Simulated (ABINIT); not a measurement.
Li2O (Fm-3m), treated twice.

The structure is cubic, space group Fm-3m (No. 225). The conventional cell has a = 4.610 Å, b = 4.610 Å, c = 4.610 Å, α = 90.00°, β = 90.00°, γ = 90.00°. Nearest to Li lie 4 O at 2.00 Å. Nearest to O lie 8 Li at 2.00 Å. Farther neighbours and most contacts between anions are not listed.

```
Li O
1.0
     0.00000    2.30500    2.30500
     2.30500    0.00000    2.30500
     2.30500    2.30500    0.00000
Li O
2 1
Cartesian
  1.1525 1.1525 1.1525
  3.4575 3.4575 3.4575
  0.0000 0.0000 0.0000
```

The cell and positions come from the Crystallography Open Database and are kept as given unless a step says otherwise.

The first (ABINIT, G0W0 on LDA, norm-conserving files, 4×4×4 mesh, 35 bands, screening to 130.6 eV, Godby-Needs plasmon pole) moved the gap on the mesh from 4.84 eV to 7.26 eV.

Question: What gap does the second give (ABINIT, evGW on LDA, norm-conserving files, 4×4×4 mesh, 35 bands, screening to 130.6 eV, Godby-Needs plasmon pole, carried to self-consistency)?

8.53 eV, that is +1.27 eV from the first. Updating W too weakens the screening and widens the gap further.

The 4×4×4 mesh is coarse for this cell, which bears on the long-range parts of exchange and screening.

In the updated screening the q = 0 part is built from Kohn-Sham bands under a rigid shift, the other q from the quasiparticle levels.

Wall times in the study that this comes from, which may hold more runs than are used here (ABINIT, LDA, Li2O, 3 atoms, cutoff 36 Ha), all on 4 MPI ranks of Arm Neoverse V1, shared host:

| run | k-mesh | bands | screening cutoff | frequencies | runs | wall time |
| --- | --- | --- | --- | --- | --- | --- |
| SCF | 8×8×8 | – | – | – | 1 | 6.8 s |
| states at fixed density | 4×4×4 | 39 | – | – | 1 | 4 s |
| screening | 4×4×4 | 35 | 4.8 Ha | plasmon pole | 1 | 4 s |
| G0W0 self-energy | 4×4×4 | 35 | 4.8 Ha | plasmon pole | 1 | 2.5 s |
| screening, one cycle | 4×4×4 | 35 | 4.8 Ha | plasmon pole | 8 | 2.1 to 3.7 s each |
| evGW self-energy, one cycle | 4×4×4 | 35 | 4.8 Ha | plasmon pole | 4 | 9.3 to 9.4 s each |

Each time is that of one step. Some steps read the files of earlier runs, which need not all be listed here.

[Paths, hosts, dates, memory and timing lines, banners, echoed tables and standing remarks are left out of the program output.]

[Logs are printed without paths, hosts, clocks, repeated set-up lines and the standing remarks that a program may print on its own settings, such as how far it seeks lower states.]

[Runs of the session that timed out or met a known fault of the program may be left out.]

[Hosts, paths, dates, database ids (printed as entryN), source tags and the programs' standing remarks are cut or masked in the printed files.]

[G0W0 gaps are taken among the corrected bands and points alone; a level outside them can change the order at an edge.]

[Where the unnamed code stands beside ABINIT at settings called matched, ABINIT's density can come from a denser mesh and the files from another edition; pairs whose starting gaps differed by over 0.03 eV were left out, so agreement reads better than it is.]
